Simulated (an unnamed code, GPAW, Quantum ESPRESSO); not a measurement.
# Monolayer T-SnO2: surface electronic structure, part 5 of 8

How far below the vacuum do the levels of monolayer T-SnO2 lie, and where along the normal do they sit? Spin–orbit coupling is left out of the bands unless a step names it.

unnamed code, Quantum ESPRESSO 7.5 and GPAW 26.7.0; DFT, LDA, plane-wave PAW, default files, scalar-relativistic (the session's first sound run).

So far. Step 4 (Bands by layer): The largest force component on a free atom is 0.017 eV/Å, so the atoms are at rest for these settings too.

**8. Quantum ESPRESSO: bands**

Level of this step: DFT, LDA, plane waves, ultrasoft GBRV pseudopotentials, scalar-relativistic (Quantum ESPRESSO).

The bands are solved at chosen points on the fixed potential, and their plane-wave coefficients give each state's share by layer.

bands.in reads:

```
&control
  calculation = 'bands'
  prefix = 'pes'
  outdir = './tmp'
  pseudo_dir = './pp'
  verbosity = 'high'
/
&system
  ibrav = 0
  nat = 3
  ntyp = 2
  ecutwfc = 40.0
  ecutrho = 200.0
  occupations = 'smearing'
  nbnd = 21
  smearing = 'fd'
  degauss = 0.00147
/
&electrons
  conv_thr = 3e-09
  mixing_beta = 0.3
  electron_maxstep = 120
  mixing_mode = 'local-TF'
  diago_full_acc = .true.
/
ATOMIC_SPECIES
O 15.9990 o_lda_v1.2.uspp.F.UPF
Sn 118.7100 sn_lda_v1.4.uspp.F.UPF
CELL_PARAMETERS angstrom
 3.230575617 -0.000000000 0.000000000
 -1.615287808 2.797760553 0.000000000
 0.000000000 0.000000000 17.031603851
ATOMIC_POSITIONS crystal
O 0.333333333 0.666666667 0.556379506
Sn -0.000000000 -0.000000000 0.500000000
O 0.666666667 0.333333333 0.443620494
K_POINTS crystal
48
 0.33333333 0.33333333 0.00000000 1
 0.31666667 0.31666667 0.00000000 1
 0.30000000 0.30000000 0.00000000 1
 0.28333333 0.28333333 0.00000000 1
 0.26666667 0.26666667 0.00000000 1
 0.25000000 0.25000000 0.00000000 1
 ! [... 40 more points ...]
 0.36666667 0.26666667 0.00000000 1
 0.35000000 0.30000000 0.00000000 1
```

Started as:

```console
> OMP_NUM_THREADS=1 mpirun -n 8 pw.x -nk 8 -in bands.in > bands.out
```

The program printed:

```text
[banner, memory and clock lines left out]
Program PWSCF v.7.5 starts

          URL

     Atomic positions and unit cell read from directory:
     ./tmp/pes.save/

     Message from routine setup:
     using ibrav=0 with symmetry is DISCOURAGED, use correct ibrav instead

     G-vector sticks info

     bravais-lattice index     =            0
     lattice parameter (alat)  =       6.1049  a.u.
     unit-cell volume          =    1038.8255 (a.u.)^3
     number of atoms/cell      =            3
     number of atomic types    =            2
     number of electrons       =        26.00
     number of Kohn-Sham states=           21
     kinetic-energy cutoff     =      40.0000  Ry
     charge density cutoff     =     200.0000  Ry
     Exchange-correlation=  SLA  PZ   NOGX NOGC
                           (   1   1   0   0   0   0   0)

     celldm(1)=   6.104903  celldm(2)=   0.000000  celldm(3)=   0.000000
     celldm(4)=   0.000000  celldm(5)=   0.000000  celldm(6)=   0.000000

     crystal axes: (cart. coord. in units of alat)
               a(1) = (   1.000000  -0.000000   0.000000 )
               a(2) = (  -0.500000   0.866025   0.000000 )
               a(3) = (   0.000000   0.000000   5.272003 )

     reciprocal axes: (cart. coord. in units 2 pi/alat)
               b(1) = (  1.000000  0.577350 -0.000000 )
               b(2) = (  0.000000  1.154701 -0.000000 )
               b(3) = ( -0.000000 -0.000000  0.189681 )

     PseudoPot. # 1 for O  read from file:
     ./pp/o_lda_v1.2.uspp.F.UPF
     Pseudo is Ultrasoft + core correction, Zval =  6.0
     Generated by new atomic code, or converted to UPF format
     Using radial grid of  737 points,  5 beta functions with:
                l(1) =   0
                l(2) =   0
                l(3) =   1
                l(4) =   1
                l(5) =   2
     Q(r) pseudized with  8 coefficients,  rinner =    0.900   0.900   0.900
                                                       0.900   0.900

     PseudoPot. # 2 for Sn read from file:
     ./pp/sn_lda_v1.4.uspp.F.UPF
     Pseudo is Ultrasoft + core correction, Zval = 14.0
     Generated by new atomic code, or converted to UPF format
     Using radial grid of  891 points,  6 beta functions with:
                l(1) =   0
                l(2) =   0
                l(3) =   1
                l(4) =   1
                l(5) =   2
                l(6) =   2
     Q(r) pseudized with  8 coefficients,  rinner =    1.350   1.350   1.350
                                                       1.350   1.350

     atomic species   valence    mass     pseudopotential
     O                 6.00    15.99900     O ( 1.00)
     Sn               14.00   118.71000     Sn( 1.00)

     12 Sym. Ops., with inversion, found

                                    s                        frac. trans.

      isym =  1     identity

 cryst.   s( 1) = (     1          0          0      )
                  (     0          1          0      )
                  (     0          0          1      )

 cart.    s( 1) = (  1.0000000  0.0000000  0.0000000 )
                  (  0.0000000  1.0000000  0.0000000 )
                  (  0.0000000  0.0000000  1.0000000 )

      isym =  2     180 deg rotation - cart. axis [1,0,0]

 cryst.   s( 2) = (     1          0          0      )
                  (    -1         -1          0      )
                  (     0          0         -1      )

 cart.    s( 2) = (  1.0000000 -0.0000000  0.0000000 )
                  (  0.0000000 -1.0000000  0.0000000 )
                  (  0.0000000  0.0000000 -1.0000000 )

      isym =  3     120 deg rotation - cryst. axis [0,0,1]

 cryst.   s( 3) = (     0          1          0      )
                  (    -1         -1          0      )
                  (     0          0          1      )

 cart.    s( 3) = ( -0.5000000 -0.8660254  0.0000000 )
                  (  0.8660254 -0.5000000  0.0000000 )
                  (  0.0000000  0.0000000  1.0000000 )

      isym =  4     120 deg rotation - cryst. axis [0,0,-1]

 cryst.   s( 4) = (    -1         -1          0      )
                  (     1          0          0      )
                  (     0          0          1      )

 cart.    s( 4) = ( -0.5000000  0.8660254  0.0000000 )
                  ( -0.8660254 -0.5000000  0.0000000 )
                  (  0.0000000  0.0000000  1.0000000 )

      isym =  5     180 deg rotation - cryst. axis [0,1,0]

 cryst.   s( 5) = (    -1         -1          0      )
[...]
cart.    s( 5) = ( -0.5000000 -0.8660254  0.0000000 )
[...]
isym =  6     180 deg rotation - cryst. axis [1,1,0]

 cryst.   s( 6) = (     0          1          0      )
[...]
cart.    s( 6) = ( -0.5000000  0.8660254  0.0000000 )
[...]
isym =  7     inversion

 cryst.   s( 7) = (    -1          0          0      )
[...]
cart.    s( 7) = ( -1.0000000 -0.0000000  0.0000000 )
[...]
isym =  8     inv. 180 deg rotation - cart. axis [1,0,0]

 cryst.   s( 8) = (    -1          0          0      )
[...]
cart.    s( 8) = ( -1.0000000  0.0000000  0.0000000 )
[...]
isym =  9     inv. 120 deg rotation - cryst. axis [0,0,1]

 cryst.   s( 9) = (     0         -1          0      )
[...]
cart.    s( 9) = (  0.5000000  0.8660254  0.0000000 )
[...]
isym = 10     inv. 120 deg rotation - cryst. axis [0,0,-1]

 cryst.   s(10) = (     1          1          0      )
[...]
cart.    s(10) = (  0.5000000 -0.8660254  0.0000000 )
[...]
isym = 11     inv. 180 deg rotation - cryst. axis [0,1,0]

 cryst.   s(11) = (     1          1          0      )
                  (     0         -1          0      )
                  (     0          0          1      )

 cart.    s(11) = (  0.5000000  0.8660254  0.0000000 )
                  (  0.8660254 -0.5000000  0.0000000 )
                  (  0.0000000  0.0000000  1.0000000 )

      isym = 12     inv. 180 deg rotation - cryst. axis [1,1,0]

 cryst.   s(12) = (     0         -1          0      )
                  (    -1          0          0      )
                  (     0          0          1      )

 cart.    s(12) = (  0.5000000 -0.8660254  0.0000000 )
                  ( -0.8660254 -0.5000000  0.0000000 )
                  (  0.0000000  0.0000000  1.0000000 )

   Cartesian axes

     site n.     atom                  positions (alat units)
         1        O      tau(   1) = (  -0.0000000   0.5773503   2.9332343  )
         2        Sn     tau(   2) = (   0.0000000   0.0000000   2.6360014  )
[...]
k(    6) = (   0.2500000   0.4330127   0.0000000), wk =   0.0416667
        k(    7) = (   0.2333333   0.4041452   0.0000000), wk =   0.0416667
        k(    8) = (   0.2166667   0.3752777   0.0000000), wk =   0.0416667
        k(    9) = (   0.2000000   0.3464102   0.0000000), wk =   0.0416667
        k(   10) = (   0.1833333   0.3175426   0.0000000), wk =   0.0416667
        k(   11) = (   0.1666667   0.2886751   0.0000000), wk =   0.0416667
        k(   12) = (   0.1500000   0.2598076   0.0000000), wk =   0.0416667
        k(   13) = (   0.1333333   0.2309401   0.0000000), wk =   0.0416667
        k(   14) = (   0.1166667   0.2020726   0.0000000), wk =   0.0416667
        k(   15) = (   0.1000000   0.1732051   0.0000000), wk =   0.0416667
        k(   16) = (   0.0833333   0.1443376   0.0000000), wk =   0.0416667
[...]
cryst. coord.
[...]
k(   41) = (   0.4666667   0.0666667   0.0000000), wk =   0.0416667
        k(   42) = (   0.4500000   0.1000000   0.0000000), wk =   0.0416667
        k(   43) = (   0.4333333   0.1333333   0.0000000), wk =   0.0416667
        k(   44) = (   0.4166667   0.1666667   0.0000000), wk =   0.0416667
        k(   45) = (   0.4000000   0.2000000   0.0000000), wk =   0.0416667
        k(   46) = (   0.3833333   0.2333333   0.0000000), wk =   0.0416667
        k(   47) = (   0.3666667   0.2666667   0.0000000), wk =   0.0416667
        k(   48) = (   0.3500000   0.3000000   0.0000000), wk =   0.0416667

     Dense  grid:    49651 G-vectors     FFT dimensions: (  27,  27, 150)

     Smooth grid:    35613 G-vectors     FFT dimensions: (  25,  25, 135)

     The potential is recalculated from file :
     ./tmp/pes.save/charge-density

     negative rho (up, down):  2.182E-04 0.000E+00
     Starting wfcs are   17 randomized atomic wfcs +    4 random wfcs

     Band Structure Calculation
     Davidson diagonalization with overlap

     Computing kpt #:     1  of     6 on this pool

     Computing kpt #:     2  of     6 on this pool

     Computing kpt #:     3  of     6 on this pool

     Computing kpt #:     4  of     6 on this pool

     Computing kpt #:     5  of     6 on this pool

     Computing kpt #:     6  of     6 on this pool

     ethr =  1.15E-11,  avg # of iterations = 58.0

     End of band structure calculation

          k = 0.3333 0.5774 0.0000 (  4482 PWs)   bands (ev):

   -24.4951 -24.4951 -23.8523 -23.8523 -23.8331 -19.7433 -19.7433 -11.2061
    -8.1423  -8.1423  -7.1180  -4.5958  -4.5958   1.8144   4.9223   6.1766
     6.1766   7.9583   8.0873   8.0873   9.8996

          k = 0.3167 0.5485 0.0000 (  4464 PWs)   bands (ev):

   -24.5473 -24.4390 -23.8655 -23.8498 -23.8222 -19.9028 -19.5981 -11.1937
    -8.2096  -8.0906  -7.0717  -4.6441  -4.5549   1.7974   4.8797   5.9345
     6.4281   7.8680   7.8955   8.3549   9.5079

          k = 0.3000 0.5196 0.0000 (  4462 PWs)   bands (ev):

   -24.5892 -24.3855 -23.8772 -23.8573 -23.8030 -20.0753 -19.4702 -11.1534
    -8.3065  -8.0162  -6.9567  -4.7005  -4.5207   1.7494   4.7691   5.6882
     6.6755   7.6974   7.7192   8.6636   9.0192

          k = 0.2833 0.4907 0.0000 (  4454 PWs)   bands (ev):

   -24.6201 -24.3358 -23.8871 -23.8661 -23.7846 -20.2578 -19.3640 -11.0823
    -8.3990  -7.9225  -6.8044  -4.7628  -4.4950   1.6751   4.6086   5.4403
     6.8851   7.4704   7.5675   8.5176   8.8715

          k = 0.2667 0.4619 0.0000 (  4464 PWs)   bands (ev):

   -24.6394 -24.2910 -23.8950 -23.8752 -23.7691 -20.4472 -19.2829 -10.9784
    -8.4662  -7.8127  -6.6350  -4.8287  -4.4793   1.5784   4.4111   5.1952
     7.0335   7.1983   7.4179   8.0751   8.5248

          k = 0.2500 0.4330 0.0000 (  4450 PWs)   bands (ev):

   -24.6469 -24.2521 -23.9008 -23.8840 -23.7576 -20.6397 -19.2295 -10.8415
    -8.4964  -7.6904  -6.4603  -4.8958  -4.4743   1.4612   4.1874   4.9593
     6.8918   7.0678   7.2691   7.6719   8.3088

          k = 0.2333 0.4041 0.0000 (  4446 PWs)   bands (ev):

   -24.6426 -24.2198 -23.9044 -23.8923 -23.7511 -20.8313 -19.2051 -10.6725
    -8.4838  -7.5594  -6.2884  -4.9614  -4.4799   1.3233   3.9473   4.7408
     6.5636   6.8262   7.2919   7.3113   8.1901

          k = 0.2167 0.3753 0.0000 (  4448 PWs)   bands (ev):

   -24.6267 -24.1948 -23.9060 -23.8997 -23.7502 -21.0181 -19.2098 -10.4733
    -8.4258  -7.4235  -6.1254  -5.0233  -4.4955   1.1625   3.6985   4.5490
     6.2282   6.4820   6.9889   7.3769   8.0547

          k = 0.2000 0.3464 0.0000 (  4446 PWs)   bands (ev):

[...]
5.8999   6.1232   6.6989   7.4730   7.8296

          k = 0.1833 0.3175 0.0000 (  4426 PWs)   bands (ev):

[...]
5.5907   5.7735   6.4379   7.4627   7.6499

          k = 0.1667 0.2887 0.0000 (  4408 PWs)   bands (ev):

[...]
5.3112   5.4432   6.2068   7.1940   7.6852

          k = 0.1500 0.2598 0.0000 (  4406 PWs)   bands (ev):

[...]
5.0730   5.1374   6.0101   6.9108   7.6724

          k = 0.1333 0.2309 0.0000 (  4406 PWs)   bands (ev):

[...]
4.8594   4.8909   5.8580   6.6490   7.5789

          k = 0.1167 0.2021 0.0000 (  4414 PWs)   bands (ev):

[...]
4.6115   4.7754   5.7662   6.4149   7.4307

          k = 0.1000 0.1732 0.0000 (  4422 PWs)   bands (ev):

[...]
4.3951   4.7117   5.7541   6.2107   7.2579

          k = 0.0833 0.1443 0.0000 (  4418 PWs)   bands (ev):

[...]
4.2112   4.6653   5.8300   6.0375   7.0828

[...]
k = 0.4667 0.3464 0.0000 (  4444 PWs)   bands (ev):

[...]
6.7552   7.8822   8.2290   8.2516   8.5220

          k = 0.4500 0.3753 0.0000 (  4444 PWs)   bands (ev):

[...]
6.7945   7.8707   8.0585   8.2956   8.5963

          k = 0.4333 0.4041 0.0000 (  4454 PWs)   bands (ev):

[...]
6.8473   7.7546   7.9877   8.3503   8.7008

          k = 0.4167 0.4330 0.0000 (  4460 PWs)   bands (ev):

[...]
6.9034   7.5711   8.0002   8.4067   8.8354

          k = 0.4000 0.4619 0.0000 (  4468 PWs)   bands (ev):

   -24.7151 -24.2170 -23.9308 -23.8106 -23.7883 -20.3997 -19.2643 -11.0843
    -8.3929  -8.0847  -6.4840  -4.7787  -4.5184   1.5315   4.1294   5.7435
     6.9211   7.4370   8.0279   8.4490   8.9994

          k = 0.3833 0.4907 0.0000 (  4454 PWs)   bands (ev):

   -24.6639 -24.2923 -23.9122 -23.8160 -23.8056 -20.2348 -19.3589 -11.1282
    -8.2892  -8.1393  -6.7160  -4.7352  -4.5182   1.6504   4.4380   5.7678
     6.8242   7.4467   8.0546   8.4535   9.1919

          k = 0.3667 0.5196 0.0000 (  4464 PWs)   bands (ev):

   -24.6091 -24.3656 -23.8920 -23.8221 -23.8221 -20.0668 -19.4703 -11.1673
    -8.1961  -8.1679  -6.9206  -4.6884  -4.5314   1.7409   4.7004   5.8313
     6.6349   7.5840   8.0687   8.3949   9.4112

          k = 0.3500 0.5485 0.0000 (  4460 PWs)   bands (ev):

   -24.5523 -24.4340 -23.8711 -23.8378 -23.8286 -19.9012 -19.5987 -11.1954
    -8.1687  -8.1380  -7.0658  -4.6411  -4.5577   1.7962   4.8693   5.9655
     6.4121   7.7885   8.0589   8.2656   9.6545

     XML data file, pseudopotentials, collected wavefunctions

```

A(k,E), total over k along the path and E. Zero: valence-band maximum.

Ten even steps from '0' (0.0 eV⁻¹) to '9' (4.7 eV⁻¹), each cell a mean:
```
000000310000000000230000000000
000000021000000002100000000000
000000002000000030000000000000
000000000210001300000000000000
000000000022122000000000000000
000000000000210000000000000000
000000000000000000000000000000
000000000000000000000000000000
000000000000000000000000000000
232222100000000000000000012332
444442243443124457667788754544
000002345678995411001112100000
000013321137775344432221231000
001320002450003430000000002200
332001333200000143300000000133
000232021000000003223321100000
543101310033233100131011233445
133332001200000220003332233321
000000021000000012000001100000
000000210000000000300000000000
000002000000000000031000000000
000230000000000000002210000000
```
Columns: k along the path (Å⁻¹) from 0 to 3.07; rows upwards: E (eV) from -6.32 to 5.12.

Peaks of A(k,E) at the labelled points: for each region the eleven nearest the zero at most, each over 6 % of that point's highest, and the highest may be left out; weight and spread sum the levels within three half widths or 0.3 eV, so near peaks share levels. Peaks of the spectral function:

| point | weight on | E (eV) | A (1/eV) | weight near the peak | rms spread of levels (eV) |
| --- | --- | --- | --- | --- | --- |
| K | total | -3.68 | 12.35 | 2 | 0 |
| K | total | -2.64 | 6.291 | 1 | 0 |
| K | total | -0.12 | 12.64 | 2 | 0 |
| K | top | -3.68 | 0.922 | 0.149 | 0 |
| K | top | -2.64 | 0.421 | 0.067 | 0 |
| K | top | -0.12 | 1.818 | 0.288 | 0 |
| K | middle | -3.68 | 3.071 | 0.498 | 0 |
| K | middle | -2.64 | 0.522 | 0.082 | 0 |
| K | middle | -0.12 | 2.492 | 0.394 | 0 |
| Γ | total | -3.32 | 6.374 | 1 | 0 |
| Γ | total | -1.34 | 12.88 | 2 | 0 |
| Γ | total | -0.88 | 13.26 | 3 | 0.078 |
| Γ | total | -0.72 | 7.37 | 3 | 0.078 |
| Γ | total | 2.52 | 6.354 | 1 | 0 |
| Γ | top | -3.32 | 0.871 | 0.137 | 0 |
| Γ | top | -1.34 | 0.549 | 0.084 | 0 |
| Γ | top | -0.88 | 0.65 | 0.262 | 0.078 |
| Γ | top | -0.7 | 1.119 | 0.262 | 0.078 |
| Γ | top | 2.52 | 0.753 | 0.119 | 0 |
| Γ | middle | -3.32 | 1.882 | 0.296 | 0 |
| Γ | middle | -1.34 | 1.684 | 0.261 | 0 |
| Γ | middle | -0.88 | 1.699 | 0.511 | 0.083 |
| Γ | middle | -0.72 | 1.778 | 0.511 | 0.083 |
| Γ | middle | 2.52 | 1.392 | 0.219 | 0 |
| M | total | -4.28 | 6.387 | 1 | 0 |
| M | total | -3.2 | 6.337 | 1 | 0 |
| M | total | -1.1 | 6.286 | 1 | 0 |
| M | total | -0.4 | 6.598 | 2 | 0.118 |
| M | total | -0.18 | 6.437 | 2 | 0.118 |
| M | top | -4.28 | 0.484 | 0.076 | 0 |
| M | top | -3.2 | 0.224 | 0.035 | 0 |
| M | top | -1.1 | 0.928 | 0.148 | 0 |
| M | top | -0.4 | 0.391 | 0.218 | 0.102 |
| M | top | -0.18 | 1.024 | 0.218 | 0.102 |
| M | middle | -4.28 | 1.311 | 0.205 | 0 |
| M | middle | -3.2 | 1.48 | 0.234 | 0 |
| M | middle | -1.1 | 1.398 | 0.223 | 0 |
| M | middle | -0.4 | 0.516 | 0.326 | 0.097 |
| M | middle | -0.18 | 1.596 | 0.326 | 0.097 |

Levels are drawn here with a half width of 0.05 eV, so heights of A(k,E) don't compare between steps with other widths.

(Part 5 of 8 ends here.)

[Logs are printed without paths, hosts, clocks, repeated set-up lines and the standing remarks that a program may print on its own settings, such as how far it seeks lower states.]

[Hosts, paths, dates, database ids (printed as entryN), source tags and the programs' standing remarks are cut or masked in the printed files.]

[Maps of the electrostatic potential energy from the unnamed code leave out the sawtooth potential of an applied field or a dipole correction, so their vacuum need not be flat; work functions include it.]
